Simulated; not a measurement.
**CaS (Oldhamite): a sound gap and some common mistakes**

Aim: a reference run on CaS (Oldhamite), then inputs with one mistake each.

Method: DFT, PBE, plane waves, PAW; PAW set soft_1.

The database entry behind the starting cell differs from later determinations by our own check (0.1 to 0.3 % short, probably kX units), so it need not match the best structure at ambient conditions.

In doubt: too few empty bands were carried (step 3), so the values of those runs are not to be relied on.

**1. The structure**

It takes space group Fm-3m (No. 225, cubic). The conventional cell has a = 5.686 Å, b = 5.686 Å, c = 5.686 Å, α = 90.00°, β = 90.00°, γ = 90.00°. Nearest to Ca lie 6 S at 2.84 Å. Nearest to S lie 6 Ca at 2.84 Å. Farther neighbours and most contacts between anions are not listed.

The cell and positions come from the Crystallography Open Database and are kept as given unless a step says otherwise.

**2. The sound run: PBE bands**

The cheap functional maps the bands first; the places of the edges decide which points the dearer methods must see.

Input file input.yaml:

```yaml
crystal:
  lattice:
    - [0.0, 2.843, 2.843]
    - [2.843, 0.0, 2.843]
    - [2.843, 2.843, 0.0]
  atoms:
    - { symbol: Ca, position: [0.0, 0.0, 0.0] }
    - { symbol: S, position: [0.5, 0.5, 0.5] }
kpoints:
  mp_grid: { grid: [8, 8, 8] }
  band_path:
    path:
      - [[0.0, 0.0, 0.0], [0.5, 0.0, 0.5], [0.625, 0.25, 0.625]]
      - [[0.375, 0.375, 0.75], [0.0, 0.0, 0.0], [0.5, 0.5, 0.5], [0.5, 0.25, 0.75], [0.5, 0.0, 0.5]]
    npoints: 10
hamiltonian:
  xc: pbe
  pseudopotentials: { kind: paw, paw: { folder: soft_1 } }
scf:
  occupations: { method: fermi_dirac, width: 0.02 }
  n_extra_bands: 4
output:
  eigenvalues: true
```

Started as:

```
$ dft run input.yaml --threads 24 --pin off --max-ram 82944MiB --backend cuda --events-out ev --progress --plain --runs-dir out --devices 1 --max-vram 78GiB
```

Numbers of over 12 decimals in the logs are rounded to 6 here.

What it wrote:

```text
scf.n_extra_bands = 4 over 8 filled bands (N_el = 16.0): the run solves 12 bands
GPUs: using 1 of 1 available (devices: 1).
Engine: dft, aarch64-unknown-linux-gnu
Pseudopotentials: kind: paw
Pseudopotential: Ca, paw, valence charge 10, recommended cutoff 420 eV (normal), soft_1/Ca.paw
Pseudopotential: S, paw, valence charge 6, recommended cutoff 420 eV (normal), soft_1/S.paw
Functional definition: PBE
  parameter kappa = 0.804
  parameter beta = 0.066725
  exchange = pbe_x(kappa = kappa, mu = beta*pi^2/3)
  correlation = pbe_c(beta = beta)
device memory: the entry about to start is reckoned to put 0.7 GiB on a device that reports 180.2 GiB free (of which the cap on the GPU budget leaves the run 78.0 GiB)
GPU FFT provider: cuFFT
GPU libraries: cuBLAS 13.8.1, cuFFT 12.4.0, cuSOLVER 12.3.2
GPU matrix products: emulated (plane waves: as basis.precision tells), large ones in fixed point in workspaces of 1.00 GiB
Crystal: 2 atoms, lattice volume = 45.958 Å³
Basis set: ecut = 420 eV, 893 PW (Γ)
Bands: 12, of which v1, the nominal top of the filled ones, is band 8 counted from 1 (7 counted from 0)
Symmetry: 48 space group operations
Space group: Fm-3m (ITA 225), of the structure as read, at distance tolerance 3.6e-5 Å
k-points: 29 of 512
Non-local potential: Ca, projectors of the file, l = 0: 3, l = 1: 2, l = 2: 2
Non-local potential: S, projectors of the file, l = 0: 2, l = 1: 2, l = 2: 1
PAW form: soft (Blöchl's): semilocal exchange-correlation on the pseudo side does not see the compensation charge
PAW one-centre angular grid: Ca, 110 points (default); XC on 64 Gauss nodes
PAW one-centre angular grid: S, 110 points (default); XC on 64 Gauss nodes
Initial density: superposition of atomic densities (chi_scale 0.1, normalization cell, long waves kept (reshape's long-wave potential 0.00 eV rms))
Initial wavefunctions: pseudopotential atomic-orbital guess
GPU buffer pool allocated for 19683 grid points (all kernels)
GPU transforms: local potential and band sums: pruned to the plane-wave sphere, on 25×27×27
Functional: x = pbe(κ = 0.804, μ = 0.219515), c = pbe(β = 0.066725)
SCF iter   1: F=—  HF=-2723.533844 eV  |F-HF|=—  |Δ(HF+E_count)|=         —  Δρ=3.62e-2  dr2=8.07e-1  ethr=3.10e-3  ⟨swp⟩=7.3  Hψ=2710  notcnv=0
preconditioner: auto → none  [insulator: Δε(μ)=1.700 eV  Ē_g=8.359 eV  σ=0.020 eV  W_gap=1.00  n_scr=14 (ndim 8)  ℏωp=15.5 eV  f_vac=0.000  D(μ)=0.00/eV (n_scr^D=0)  ε∞_Penn≈4.4]
SCF iter   2: F=—  HF=-2723.263566 eV  |F-HF|=—  |Δ(HF+E_count)|=   2.70e-1  Δρ=1.34e-2  dr2=1.10e-1  ethr=3.10e-3  ⟨swp⟩=2.9  Hψ=1003  notcnv=0
SCF iter   3: F=—  HF=-2723.257132 eV  |F-HF|=—  |Δ(HF+E_count)|=   6.43e-3  Δρ=6.44e-3  dr2=1.42e-2  ethr=6.86e-4  ⟨swp⟩=2.2  Hψ=575  notcnv=0
SCF iter   4: F=—  HF=-2723.261834 eV  |F-HF|=—  |Δ(HF+E_count)|=   4.70e-3  Δρ=1.79e-3  dr2=1.15e-3  ethr=8.90e-5  ⟨swp⟩=2.3  Hψ=559  notcnv=0
SCF iter   5: F=—  HF=-2723.262606 eV  |F-HF|=—  |Δ(HF+E_count)|=   7.71e-4  Δρ=1.36e-4  dr2=7.11e-6  ethr=7.22e-6  ⟨swp⟩=2.2  Hψ=587  notcnv=0
SCF iter   6: F=—  HF=-2723.262623 eV  |F-HF|=—  |Δ(HF+E_count)|=   1.77e-5  Δρ=3.55e-5  dr2=8.54e-7  ethr=4.44e-8  ⟨swp⟩=2.0  Hψ=548  notcnv=0
SCF iter   7: F=-2723.262623 eV  HF=-2723.262623 eV  |F-HF|=1.38e-8  |Δ(HF+E_count)|=   3.17e-7  Δρ=4.85e-6  dr2=1.57e-8  ethr=6.25e-10  ⟨swp⟩=2.1  Hψ=1835  notcnv=0
SCF 1 converged in 7 iterations: F = -2723.262623 eV  dr2 = 1.57e-8
[...]
device memory: the entry about to start is reckoned to put 0.8 GiB on a device that reports 179.5 GiB free (of which the cap on the GPU budget leaves the run 78.0 GiB)
NSCF: frozen V_eff on 62 k-points, pencils in batches of 32, up to order 56
SCF converged after 7 iterations
Free energy (F): -2723.262623 eV
Harris-Foulkes:  -2723.262623 eV  (|F-HF|=1.38e-8)
Internal energy: -2723.262623 eV  (E = F + TS)
E sigma→0 (E₀):  -2723.262623 eV
Fermi energy:    7.208311 eV
--- Per-component energies (eV) ---
  E_band       = -133.575972
  E_kinetic    = 361.519573
  E_local      = -829.233233  (includes V_loc(G=0)·N_el)
  E_nonlocal   = 124.210220
  E_hartree    = 267.715233
  E_xc         = -218.552830
  E_vxc        = -243.759064  (∫ρ·V_xc dr)
  E_paw        = -1473.787490  (= ΣΔE_a)
  E_vpaw       = -81.742050  (= ΣTr[D̂ρ^β])
  E_aug_tail   = -0.000005  (compensation charges beyond the density's cutoff)
  E_ewald      = -955.134092
  E_smearing   = -0.000000  (= −TS)
  E_closure    = -0.000000  (closes the sum)
  Σ components = -2723.262623   (vs F -2723.262623, Δ=0.00e0)
--- Band table (eV; the first three rows and the last of 29) ---
  k-point 0: bands = [... 4 lower, -5.3026, 6.0332, 6.0332, 6.0332, 10.1955, 10.1955, 10.1955, 10.2166]
  k-point 1: bands = [... 4 lower, -5.1942, 5.3718, 5.8068, 5.8068, 10.1946, 10.4246, 10.4246, 10.9847]
  k-point 2: bands = [... 4 lower, -4.9190, 4.2043, 5.3615, 5.3615, 10.3215, 11.0058, 11.0058, 12.2170]
  k-point 28: bands = [... 4 lower, -4.5579, 4.2447, 4.2447, 4.4779, 10.8617, 10.8617, 12.0386, 12.4722]
```

Wall time 2.2 s (1 × NVIDIA GB200 (shared by 2 runs) with 24 threads of Arm Neoverse V2, shared host); peak memory 0.97 GiB; 2 s of CPU time.

Numbers from this step:

* filled bands: 8
* gap: 2.350 eV
* valence top at: Γ
* conduction bottom at: X
* least direct gap: 3.160 eV

The gap is indirect, with the least direct gap 0.81 eV higher.

**3. Faulty input 1**

input.yaml, the sections that differ from step 2:

```yaml
kpoints:
  mp_grid: { grid: [8, 8, 8] }
  band_path:
    path:
      - [0.0, 0.0, 0.0]
      - [0.5, 0.0, 0.5]
      - [0.625, 0.25, 0.625]
      - [0.375, 0.375, 0.75]
      - [0.5, 0.5, 0.5]
      - [0.5, 0.25, 0.75]
    npoints: 1
scf:
  occupations: { method: fermi_dirac, width: 2.5 }
  n_extra_bands: 12
# crystal, hamiltonian, output: as in step 2
```

What it wrote:

```text
[...]
GPUs: using 1 of 1 available (devices: 1).
[...]
GPU FFT provider: cuFFT
GPU libraries: cuBLAS 13.8.1, cuFFT 12.4.0, cuSOLVER 12.3.2
[...]
Crystal: 2 atoms, lattice volume = 45.958 Å³
Basis set: ecut = 420 eV, 893 PW (Γ)
Bands: 20, of which v1, the nominal top of the filled ones, is band 8 counted from 1 (7 counted from 0)
[... 1 set-up line left out ...]
[...]
k-points: 29 of 512
[...]
GPU buffer pool allocated for 19683 grid points (all kernels)
[...]
SCF iter   1: F=—  HF=-2734.370667 eV  |F-HF|=—  |Δ(HF+E_count)|=         —  Δρ=1.04e-1  dr2=1.03e1  ethr=3.10e-3  ⟨swp⟩=7.5  Hψ=3929  notcnv=0
[...]
SCF iter   8: F=-2731.527360 eV  HF=-2731.527360 eV  |F-HF|=1.26e-8  |Δ(HF+E_count)|=   3.38e-7  Δρ=5.57e-6  dr2=2.58e-8  ethr=6.25e-10  ⟨swp⟩=3.6  Hψ=2114  notcnv=0
WARN: the bands leave out some 4.417e-3 electrons a cell, over the threshold 1e-3 (by scf.eigensolver.empty_state_threshold): the first level above them, at 22.2529 eV, would hold 4.222e-3 of 2 at k-index 4, k = (0.0000, 0.0000, -0.5000) — raise scf.n_extra_bands (try 37 bands in all)
SCF 1 converged in 8 iterations: F = -2731.527360 eV  dr2 = 2.58e-8
[...]
NSCF: frozen V_eff on 6 k-points
SCF converged after 8 iterations
Free energy (F): -2731.527360 eV
[...]
Internal energy: -2712.229435 eV  (E = F + TS)
E sigma→0 (E₀):  -2721.878397 eV
Entropy (-TS):   -19.297925 eV (-9648.963 meV/atom)
Fermi energy:    6.856760 eV
[...]
--- Band table (eV; the first three rows and the last of 29) ---
  k-point 0: bands = [... 4 lower, -6.5224, 4.8782, 4.8782, 4.8782, 9.8575, 10.7319, 10.7319, 10.7319, ... 8 higher]
  k-point 1: bands = [... 4 lower, -6.4132, 4.3558, 4.7194, 4.7194, 10.3150, 10.8677, 10.9846, 10.9846, ... 8 higher]
  k-point 2: bands = [... 4 lower, -6.1431, 3.3636, 4.3815, 4.3815, 10.4832, 11.6601, 11.6601, 12.0327, ... 8 higher]
  k-point 28: bands = [... 4 lower, -5.8743, 3.4476, 3.4476, 3.6086, 11.1328, 11.1328, 12.5342, 13.5085, ... 8 higher]
```

It took 1.5 s on 1 × NVIDIA GB200 (shared by 2 runs) with 24 threads; peak memory 0.99 GiB.

It printed:

```
Fermi energy     : 6.857 eV
gap              : 3.722 eV
least direct gap : 4.373 eV
```

**Question.** What is wrong here?

The run ended normally, though the input holds a fault or crude settings.

The fault: smearing of electronvolts. Such a width moves electrons across the gap and changes the density. The gap by band count reads 3.72 eV against 2.35 eV.

**4. Faulty input 2**

input.yaml, the sections that differ from step 3:

```yaml
kpoints:
  mp_grid: { grid: [3, 3, 3] }
scf:
  occupations: { method: fermi_dirac, width: 0.02 }
  n_extra_bands: 4
# crystal, hamiltonian, output: as in step 3
```

What it wrote:

```text
[...]
GPUs: using 1 of 1 available (devices: 1).
[...]
GPU FFT provider: cuFFT
GPU libraries: cuBLAS 13.8.1, cuFFT 12.4.0, cuSOLVER 12.3.2
[...]
Crystal: 2 atoms, lattice volume = 45.958 Å³
Basis set: ecut = 420 eV, 893 PW (Γ)
Bands: 12, of which v1, the nominal top of the filled ones, is band 8 counted from 1 (7 counted from 0)
[... 1 set-up line left out ...]
[...]
k-points: 4 of 27
[...]
GPU buffer pool allocated for 19683 grid points (all kernels)
[...]
SCF iter   1: F=—  HF=-2723.451568 eV  |F-HF|=—  |Δ(HF+E_count)|=         —  Δρ=3.56e-2  dr2=7.59e-1  ethr=3.10e-3  ⟨swp⟩=7.8  Hψ=356  notcnv=0
[...]
SCF iter   7: F=-2723.196229 eV  HF=-2723.196229 eV  |F-HF|=1.91e-8  |Δ(HF+E_count)|=   4.26e-7  Δρ=5.25e-6  dr2=2.12e-8  ethr=6.25e-10  ⟨swp⟩=1.2  Hψ=165  notcnv=0
SCF 1 converged in 7 iterations: F = -2723.196229 eV  dr2 = 2.12e-8
[...]
SCF converged after 7 iterations
Free energy (F): -2723.196229 eV
[...]
Internal energy: -2723.196229 eV  (E = F + TS)
E sigma→0 (E₀):  -2723.196229 eV
Fermi energy:    7.402667 eV
[...]
--- Band table (eV) ---
  k-point 0: bands = [... 4 lower, -5.2553, 6.0771, 6.0771, 6.0771, 10.1968, 10.1968, 10.1968, 10.2442]
  k-point 1: bands = [... 4 lower, -4.6607, 3.5673, 5.1373, 5.1373, 10.5865, 11.5161, 11.5161, 12.7468]
  k-point 2: bands = [... 4 lower, -4.7029, 3.7893, 5.3792, 5.3792, 8.7421, 11.3985, 11.7347, 12.5414]
  k-point 3: bands = [... 4 lower, -4.4885, 3.8151, 4.2071, 4.9622, 10.4703, 11.9925, 12.1929, 12.2554]
```

It took 1.6 s on 1 × NVIDIA GB200 (shared by 2 runs) with 24 threads; peak memory 0.92 GiB.

It printed:

| Property | Result |
| --- | --- |
| Fermi energy | 7.403 eV |
| gap | 2.665 eV |
| least direct gap | 3.363 eV |

Question: What is the fault?

The run ended normally, though the input holds a fault or crude settings.

The fault: gap read off a coarse mesh, no band path. The gap is then the least over a few points, which may miss the edges; the density is rough too. The gap by band count reads 2.67 eV against 2.35 eV.

**5. Faulty input 3**

input.yaml: that of step 4 with these lines changed.

```diff
@@ -9,3 +9,3 @@
 kpoints:
-  mp_grid: { grid: [3, 3, 3] }
+  mp_grid: { grid: [1, 1, 1] }
 hamiltonian:
```

What it wrote:

```text
[...]
GPUs: using 1 of 1 available (devices: 1).
[...]
GPU FFT provider: cuFFT
GPU libraries: cuBLAS 13.8.1, cuFFT 12.4.0, cuSOLVER 12.3.2
[...]
Crystal: 2 atoms, lattice volume = 45.958 Å³
Basis set: ecut = 420 eV, 893 PW (Γ)
Bands: 12, of which v1, the nominal top of the filled ones, is band 8 counted from 1 (7 counted from 0)
[... 1 set-up line left out ...]
[...]
k-points: 1
[...]
GPU buffer pool allocated for 19683 grid points (all kernels)
[...]
SCF iter   1: F=—  HF=-2714.941946 eV  |F-HF|=—  |Δ(HF+E_count)|=         —  Δρ=6.41e-2  dr2=3.41e0  ethr=3.10e-3  ⟨swp⟩=9.0  Hψ=80  notcnv=0
[...]
SCF iter   6: F=-2714.154630 eV  HF=-2714.154630 eV  |F-HF|=5.31e-8  |Δ(HF+E_count)|=   2.76e-6  Δρ=1.47e-5  dr2=7.22e-8  ethr=6.25e-10  ⟨swp⟩=3.0  Hψ=47  notcnv=0
SCF 1 converged in 6 iterations: F = -2714.154630 eV  dr2 = 7.22e-8
[...]
SCF converged after 6 iterations
Free energy (F): -2714.154630 eV
[...]
Internal energy: -2714.154630 eV  (E = F + TS)
E sigma→0 (E₀):  -2714.154630 eV
Fermi energy:    8.867051 eV
[...]
--- Band table (eV) ---
  k-point 0: bands = [... 4 lower, -3.2686, 7.9498, 7.9498, 7.9498, 9.7843, 9.7843, 9.7843, 10.2448]
```

Elapsed: 1.1 s, on 1 × NVIDIA GB200 (shared by 2 runs) with 24 threads; peak memory 0.81 GiB; 1.1 s of CPU time.

It printed:

| Quantity | Value |
| --- | --- |
| Fermi energy | 8.867 eV |
| gap | 1.835 eV |
| least direct gap | 1.835 eV |

**Question.** What is wrong here?

The run ended normally, though the input holds a fault or crude settings.

The fault: gap read at the zone centre alone. One k point gives a poor density, and only the levels at Γ. The gap by band count reads 1.83 eV against 2.35 eV.

**6. Faulty input 4**

input.yaml, the sections that differ from step 5:

```yaml
kpoints:
  mp_grid: { grid: [8, 8, 8] }
  band_path:
    path:
      - [0.0, 0.0, 0.0]
      - [0.5, 0.0, 0.5]
      - [0.625, 0.25, 0.625]
      - [0.375, 0.375, 0.75]
      - [0.5, 0.5, 0.5]
      - [0.5, 0.25, 0.75]
    npoints: 1
scf:
  occupations: { method: fixed }
  n_extra_bands: 4
  max_iter: 2
# crystal, hamiltonian, output: as in step 5
```

What it wrote:

```text
scf.n_extra_bands = 4 over 8 filled bands (N_el = 16.0): the run solves 12 bands
GPUs: using 1 of 1 available (devices: 1).
[... 9 set-up lines left out ...]
device memory: the entry about to start is reckoned to put 0.7 GiB on a device that reports 179.7 GiB free (of which the cap on the GPU budget leaves the run 78.0 GiB)
GPU FFT provider: cuFFT
GPU libraries: cuBLAS 13.8.1, cuFFT 12.4.0, cuSOLVER 12.3.2
GPU matrix products: emulated (plane waves: as basis.precision tells), large ones in fixed point in workspaces of 1.00 GiB
Crystal: 2 atoms, lattice volume = 45.958 Å³
Basis set: ecut = 420 eV, 893 PW (Γ)
Bands: 12, of which v1, the nominal top of the filled ones, is band 8 counted from 1 (7 counted from 0)
[... 2 set-up lines left out ...]
k-points: 29 of 512
[... 7 set-up lines left out ...]
GPU buffer pool allocated for 19683 grid points (all kernels)
GPU transforms: local potential and band sums: pruned to the plane-wave sphere, on 25×27×27
[... 1 set-up line left out ...]
SCF iter   1: F=—  HF=-2723.534264 eV  |F-HF|=—  |Δ(HF+E_count)|=         —  Δρ=3.62e-2  dr2=8.08e-1  ethr=3.10e-3  ⟨swp⟩=7.7  Hψ=5228  notcnv=0
preconditioner: auto → none  [insulator: Δε(μ)=1.700 eV  Ē_g=8.359 eV  n_scr=14 (ndim 8)  ℏωp=15.5 eV  f_vac=0.000  ε∞_Penn≈4.4]
SCF iter   2: F=—  HF=-2723.263858 eV  |F-HF|=—  |Δ(HF+E_count)|=   2.70e-1  Δρ=1.34e-2  dr2=1.10e-1  ethr=3.10e-3  ⟨swp⟩=5.7  Hψ=3776  notcnv=0
Error: did not converge after 2 iterations: dr2 = 1.10e-1 (threshold 1.00e-7), under the density mixer `msr1`, which `scf.mixing.algorithm: auto` chose by the deck's other keys (type `scf.mixing.algorithm: msr1` to keep it); at k-index 20, counted from 0 in this SCF's own list of k-points, the highest band that the last eigensolve's fill by count filled, 4.962276 eV, and the lowest that it left empty, 8.228071 eV, la [...]
```

Elapsed: 1.7 s, on 1 × NVIDIA GB200 (shared by 2 runs) with 24 threads; peak memory 0.97 GiB.

**Question.** What is wrong here?

No converged result was reached; the numbers in the log don't describe the system.

The program's message: “Error: did not converge after 2 iterations: dr2 = 1.10e-1 (threshold 1.00e-7), under the density mixer `msr1`, which `scf.mixing.algorithm: auto` chose by the deck's other keys (type `scf.mixing.algor …”

The fault: too few SCF iterations. The loop ends before the density is self-consistent.

**7. Results**

| Property | Result |
| --- | --- |
| sound run | gap 2.35 eV |
| smearing of electronvolts | converged, gap 3.72 eV |
| gap read off a coarse mesh, no band path | converged, gap 2.67 eV |
| gap read at the zone centre alone | converged, gap 1.83 eV |
| too few SCF iterations | not converged |

In words: 3 of the 4 faulty inputs ran to the end and printed a gap: a normal exit is no proof of a sound input, and warnings, forces and pressure in the log are worth a look.

[Paths, hosts, dates, memory and timing lines, banners, echoed tables and standing remarks are left out of the program output.]

[Logs are printed without paths, hosts, clocks, repeated set-up lines and the standing remarks that a program may print on its own settings, such as how far it seeks lower states.]

[Runs of the session that timed out or met a known fault of the program may be left out.]

[Cells called generated may have been cut or substituted from an entry of the Crystallography Open Database or the Materials Project.]

[Hosts, paths, dates, database ids (printed as entryN), source tags and the programs' standing remarks are cut or masked in the printed files.]
